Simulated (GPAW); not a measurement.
## A GW run on WSe2 (P6_3/mmc) in GPAW, with inputs changed

Aim: change inputs of a GW run on WSe2 (P6_3/mmc) and see what moves.

Calculated with GPAW 26.7.0; PBE and many-body steps on it, plane waves.

The database entry behind the starting cell differs from later determinations by our own check (a about 0.2 % long), so it need not match the best structure at ambient conditions.

### 1. Set-up

The structure is hexagonal, space group P6_3/mmc (No. 194). Conventional cell: a = 3.290 Å, b = 3.290 Å, c = 12.970 Å, α = 90.00°, β = 90.00°, γ = 120.00°. W has 6 Se at 2.53 Å nearest. Nearest to Se lie 3 W at 2.53 Å. Farther neighbours and most contacts between anions are not listed.

Structure file:

```xyz
6
Lattice="3.2900 0.0000 0.0000 -1.6450 2.8492 0.0000 0.0000 0.0000 12.9700" Properties=species:S:1:pos:R:3 pbc="T T T"
W     0.0000    1.8995    3.2425
W     1.6450    0.9497    9.7275
Se    0.0000    1.8995    8.0544
Se    1.6450    0.9497    1.5694
Se    0.0000    1.8995   11.4006
Se    1.6450    0.9497    4.9156
```

The cell and positions come from the Crystallography Open Database and are kept as given unless a step says otherwise. Spin-orbit coupling is left out unless a step names it.

### 2. Base

This step: GPAW 26.7.0; G0W0 on PBE, plane waves, PAW.

Now the one-shot GW correction: screening in the RPA, then the self-energy of the levels asked for.

run.py

```python
import json
import numpy as np
from gpaw.mpi import world
from gpaw.response.g0w0 import G0W0

gw = G0W0('full.gpw',
    filename='gw',
    kpts=[0, 2, 4],
    bands=(24, 28),
    ecut=60,
    nbands=128,
    integrate_gamma='WS',
    ppa=True)
gw.calculate()
res = {mode: {k: v for k, v in r.items() if k != 'sigma_eskwn'}
       for mode, r in gw.all_results.items()}

if world.rank == 0:
    with open('result.json', 'w') as f:
        json.dump(res, f, default=lambda x: x.tolist())
```

The run is started by

```bash
$ mpirun -n 4 gpaw python run.py
```

Numbers of over 12 decimals in the logs are rounded to 6 here.

The program printed:

```text
Using integrator: PointIntegrator
FrequencyGridDescriptor(from 0.000+0.000j to 0.000+27.211j eV, 2 points)
Nonperiodic BCs:  [False False False]
Using integrator: PointIntegrator
FrequencyGridDescriptor(from 0.000+0.000j to 0.000+27.211j eV, 2 points)
Nonperiodic BCs:  [False False False]
  ___  _ _ _
 |   || | | |
 | | || | | |
 |__ ||_____|
 |___|

BZ k-points: Symmetries present (total): 12

  [... matrices ...]
36 k-points: 6 x 6 x 1 Monkhorst-Pack grid + [1/12,1/12,0.000000]
7 k-points in the irreducible part of the Brillouin zone
       k-points in crystal coordinates                weights
   0:     0.00000000    0.00000000    0.00000000          1/36
   1:     0.16666667    0.00000000    0.00000000          6/36
   2:     0.33333333   -0.16666667    0.00000000          6/36
   3:     0.33333333    0.00000000    0.00000000          6/36
   4:     0.33333333    0.33333333    0.00000000          2/36
   5:     0.50000000    0.33333333    0.00000000         12/36
   6:     0.50000000    0.50000000    0.00000000          3/36

Distributing spins, k-points and bands (1 x 3 x 4) over 4 processes
Number of blocks: 1

Quasi particle states:
k-points (IBZ indices): [0, 2, 4]
Band range: (24, 28)
  [... matrices ...]
Computational parameters:
Plane wave cut-off: 60 eV
Number of bands: 128
Coulomb cutoff: None
Broadening: 0.1 eV

fxc modes: GW
Kernel: RPA
Using Godby-Needs plasmon-pole approximation:
  Fitting energy: i*E0, E0 = 1.000 Hartree
Summing all q:

Calculating screened Coulomb potential
No Coulomb truncation
FrequencyGridDescriptor(from 0.000+0.000j to 0.000+27.211j eV, 2 points)
Removing empty qpoint cache files...

Calculating chi0 body with:
    Ground state adapter containing:
    Number of spins: 1
    Number of kpoints: 36
    Number of irreducible kpoints: 7
    Number of completely occupied states: 26
    Number of partially occupied states: 26
    Occupied states memory: 8.2265625 M / cpu

    Linear response parametrization:
    q_c: [1.3877787807814457e-17, 1.3877787807814457e-17, 0.0]
    Number of frequency points: 2
    Planewave cutoff: 60.0
    Number of bands: 128
    Number of planewaves: 125
    Broadening (eta): 1e-06
    comm.size: 4
    kncomm.size: 4
    blockcomm.size: 1

    Memory estimate of potentially large arrays:
        chi0_wGG: 0.476837 M / cpu
Integrating chi0 body.

Symmetries of q_c:
    Direct symmetries (Uq -> q): 12
    Indirect symmetries (TUq -> q): 0
In total 12 allowed symmetries.

  [... matrices ...]
7 groups of equivalent kpoints. 80.555556% reduction.

Integral kind: response function
Integrating chi0 head and wings.

Symmetries of q_c:
    Direct symmetries (Uq -> q): 12
    Indirect symmetries (TUq -> q): 0
In total 12 allowed symmetries.

  [... matrices ...]
7 groups of equivalent kpoints. 80.555556% reduction.

Integral kind: response function wings

Calculating chi0 body with:
    Ground state adapter containing:
    Number of spins: 1
    Number of kpoints: 36
    Number of irreducible kpoints: 7
    Number of completely occupied states: 26
    Number of partially occupied states: 26
[... the further q-points ...]

Results:
f:      Occupation numbers
eps:     KS-eigenvalues [eV]
vxc:     KS vxc [eV]
exx:     Exact exchange [eV]
sigma:   Self-energies [eV]
dsigma:  Self-energy derivatives
Z:       Renormalization factors
qp:      QP-energies [eV]

k-point 0 (0): (0.000, 0.000, 0.000)                GW
band       f     eps     vxc     exx   sigma  dsigma       Z      qp
                                                                   GW
  24   1.000   7.640 -15.898 -18.139   2.239  -0.245   0.803   7.638
  25   1.000   8.714 -18.769 -19.320   1.049  -0.259   0.794   9.109
  26   0.000  11.344 -18.203 -13.909  -3.215  -0.251   0.800  12.207
  27   0.000  11.344 -18.203 -13.909  -3.215  -0.251   0.800  12.207

k-point 1 (2): (0.333, -0.167, 0.000)                GW
band       f     eps     vxc     exx   sigma  dsigma       Z      qp
                                                                   GW
  24   1.000   7.563 -17.961 -19.279   1.658  -0.268   0.789   7.832
  25   1.000   7.603 -18.019 -19.358   1.681  -0.266   0.790   7.873
[...]
k-point 2 (4): (0.333, 0.333, 0.000)                GW
band       f     eps     vxc     exx   sigma  dsigma       Z      qp
                                                                   GW
[...]
25   1.000   8.504 -18.205 -18.716   0.937  -0.262   0.793   8.841
  26   0.000  10.028 -19.690 -15.623  -2.979  -0.264   0.791  10.889
  27   0.000  10.028 -19.690 -15.623  -2.979  -0.264   0.791  10.889
```

The job ended after 58 s (4 MPI ranks of Arm Neoverse V1, shared host; peak memory 1.7 GiB; 3.9 min of CPU time).

Numbers from this step:

| Item | Value |
| --- | --- |
| G0W0 gap on the points computed | 1.192 eV |
| least direct G0W0 gap on the computed points | 2.048 eV |
| Z at the valence top | 0.7941 |
| Z at the conduction bottom | 0.8008 |
| starting gap on the mesh | 0.9662 eV |
| k of the valence top | 0, 0, 0 |
| k of the conduction bottom | 0.3333, -0.1667, 0 |

The gap on the mesh goes from 0.97 eV to 1.19 eV, a correction of +0.23 eV.

### 3. Treatment of q = 0

Changes to run.py since step 2:

```diff
@@ -9,5 +9,5 @@
     bands=(24, 28),
-    ecut=60,
-    nbands=128,
-    integrate_gamma='WS',
+    ecut=80,
+    nbands=197,
+    integrate_gamma='sphere',
     ppa=True)
```

The run is started by

```bash
$ mpirun -n 4 gpaw python run.py
```

The program printed:

```text
Using integrator: PointIntegrator
FrequencyGridDescriptor(from 0.000+0.000j to 0.000+27.211j eV, 2 points)
Nonperiodic BCs:  [False False False]
Using integrator: PointIntegrator
FrequencyGridDescriptor(from 0.000+0.000j to 0.000+27.211j eV, 2 points)
Nonperiodic BCs:  [False False False]
  ___  _ _ _
 |   || | | |
 | | || | | |
 |__ ||_____|
 |___|

BZ k-points: Symmetries present (total): 12

  [... matrices ...]
36 k-points: 6 x 6 x 1 Monkhorst-Pack grid + [1/12,1/12,0.000000]
7 k-points in the irreducible part of the Brillouin zone
       k-points in crystal coordinates                weights
   0:     0.00000000    0.00000000    0.00000000          1/36
   1:     0.16666667    0.00000000    0.00000000          6/36
   2:     0.33333333   -0.16666667    0.00000000          6/36
   3:     0.33333333    0.00000000    0.00000000          6/36
   4:     0.33333333    0.33333333    0.00000000          2/36
   5:     0.50000000    0.33333333    0.00000000         12/36
   6:     0.50000000    0.50000000    0.00000000          3/36

Distributing spins, k-points and bands (1 x 3 x 4) over 4 processes
Number of blocks: 1

Quasi particle states:
k-points (IBZ indices): [0, 2, 4]
Band range: (24, 28)
  [... matrices ...]
Computational parameters:
Plane wave cut-off: 80 eV
Number of bands: 197
Coulomb cutoff: None
Broadening: 0.1 eV

fxc modes: GW
Kernel: RPA
Using Godby-Needs plasmon-pole approximation:
  Fitting energy: i*E0, E0 = 1.000 Hartree
Summing all q:

Calculating screened Coulomb potential
No Coulomb truncation
FrequencyGridDescriptor(from 0.000+0.000j to 0.000+27.211j eV, 2 points)
Removing empty qpoint cache files...

Calculating chi0 body with:
    Ground state adapter containing:
    Number of spins: 1
    Number of kpoints: 36
[...]
comm.size: 4
    kncomm.size: 4
    blockcomm.size: 1

    Memory estimate of potentially large arrays:
        chi0_wGG: 1.437042 M / cpu
Integrating chi0 body.

Symmetries of q_c:
    Direct symmetries (Uq -> q): 12
    Indirect symmetries (TUq -> q): 0
In total 12 allowed symmetries.

  [... matrices ...]
7 groups of equivalent kpoints. 80.555556% reduction.

Integral kind: response function
Integrating chi0 head and wings.

Symmetries of q_c:
    Direct symmetries (Uq -> q): 12
    Indirect symmetries (TUq -> q): 0
In total 12 allowed symmetries.

  [... matrices ...]
7 groups of equivalent kpoints. 80.555556% reduction.

Integral kind: response function wings

Calculating chi0 body with:
    Ground state adapter containing:
    Number of spins: 1
    Number of kpoints: 36
    Number of irreducible kpoints: 7
    Number of completely occupied states: 26
    Number of partially occupied states: 26
[... the further q-points ...]

Results:
f:      Occupation numbers
eps:     KS-eigenvalues [eV]
vxc:     KS vxc [eV]
exx:     Exact exchange [eV]
sigma:   Self-energies [eV]
dsigma:  Self-energy derivatives
Z:       Renormalization factors
qp:      QP-energies [eV]

k-point 0 (0): (0.000, 0.000, 0.000)                GW
band       f     eps     vxc     exx   sigma  dsigma       Z      qp
                                                                   GW
  24   1.000   7.640 -15.898 -18.139   1.941  -0.247   0.802   7.399
  25   1.000   8.714 -18.769 -19.320   0.750  -0.261   0.793   8.871
  26   0.000  11.344 -18.203 -13.909  -3.402  -0.253   0.798  12.056
[...]
k-point 1 (2): (0.333, -0.167, 0.000)                GW
band       f     eps     vxc     exx   sigma  dsigma       Z      qp
                                                                   GW
[...]
k-point 2 (4): (0.333, 0.333, 0.000)                GW
band       f     eps     vxc     exx   sigma  dsigma       Z      qp
                                                                   GW
[...]
26   0.000  10.028 -19.690 -15.623  -3.169  -0.266   0.790  10.737
  27   0.000  10.028 -19.690 -15.623  -3.169  -0.266   0.790  10.737
```

The job ended after 1.8 min (4 MPI ranks; peak memory 1.7 GiB).

Numbers from this step:

* G0W0 gap on the points computed: 1.296 eV
* least direct G0W0 gap on the computed points: 2.106 eV
* Z at the valence top: 0.7929
* Z at the conduction bottom: 0.8000
* starting gap on the mesh: 0.9662 eV
* k of the valence top: 0, 0, 0
* k of the conduction bottom: 0.3333, -0.1667, 0

Against G0W0 in GPAW (6×6×1 mesh, 128 bands, screening to 60 eV, Godby-Needs plasmon pole), the gap moves by +0.104 eV.

### 4. Unknown kernel

This step: G0W0 with a vertex from the B3LYP kernel on PBE, plane waves, PAW.

Changes to run.py since step 3:

```diff
@@ -11,4 +11,5 @@
     nbands=197,
-    integrate_gamma='sphere',
-    ppa=True)
+    integrate_gamma='WS',
+    ppa=True,
+    xc='B3LYP')
 gw.calculate()
```

The run is started by

```bash
$ mpirun -n 4 gpaw python run.py
```

The program printed:

```text
Using integrator: PointIntegrator
FrequencyGridDescriptor(from 0.000+0.000j to 0.000+27.211j eV, 2 points)
Nonperiodic BCs:  [False False False]
Using integrator: PointIntegrator
FrequencyGridDescriptor(from 0.000+0.000j to 0.000+27.211j eV, 2 points)
Nonperiodic BCs:  [False False False]

--- the script ended with ---
AttributeError: 'XCFlags' object has no attribute 'xc'
```

Elapsed: 12 s, on 4 MPI ranks; peak memory 0.6 GiB.

The run stopped with an error after 12 s.

The program's words: AttributeError: 'XCFlags' object has no attribute 'xc'

The fault put into this input: unknown kernel.

### 5. Side by side

Times are wall times on 4 MPI ranks of Arm Neoverse V1, shared host, good to a factor of about two.

| run | mesh | bands | screening cutoff (eV) | DFT gap (eV) | gap on the mesh (eV) | direct (eV) | time |
| --- | --- | --- | --- | --- | --- | --- | --- |
| base | 6×6×1 | 128 | 60 | 0.966 | 1.192 | 2.048 | 58 s |
| treatment of q = 0 | 6×6×1 | 197 | 80 | 0.966 | 1.296 | 2.106 | 1.8 min |

### 6. What came out

```
base               : 1.192 eV
treatment of q = 0 : 1.296 eV
known limits       : not at the basis limit; no spin-orbit coupling; coarse k mesh
```

In words: Treatment of q = 0: +0.104 eV against base (keys changed: ecut_chi, nbands and integrate_gamma; the shift is their joint effect). Bands and cutoff are finite, so the gap is not at the basis limit. The miss can reach some tenths of an eV and take either sign; the mesh is an error of its own. These stock PAW sets were not made for GW; the filled d or f shell of Se and W lies in the frozen core, which bears on start and correction. In the G0W0 runs levels were corrected at 3 k points alone, so a gap called «on the mesh» is the least over those, and an edge elsewhere would be missed. The 6×6×1 mesh is coarse for this cell, which bears on the long-range parts of exchange and screening. The many-body steps are scalar-relativistic: spin-orbit coupling is not in them.

[Paths, hosts, dates, memory and timing lines, banners, echoed tables and standing remarks are left out of the program output.]

[Logs are printed without paths, hosts, clocks, repeated set-up lines and the standing remarks that a program may print on its own settings, such as how far it seeks lower states.]

[Runs of the session that timed out or met a known fault of the program may be left out.]

[Hosts, paths, dates, database ids (printed as entryN), source tags and the programs' standing remarks are cut or masked in the printed files.]
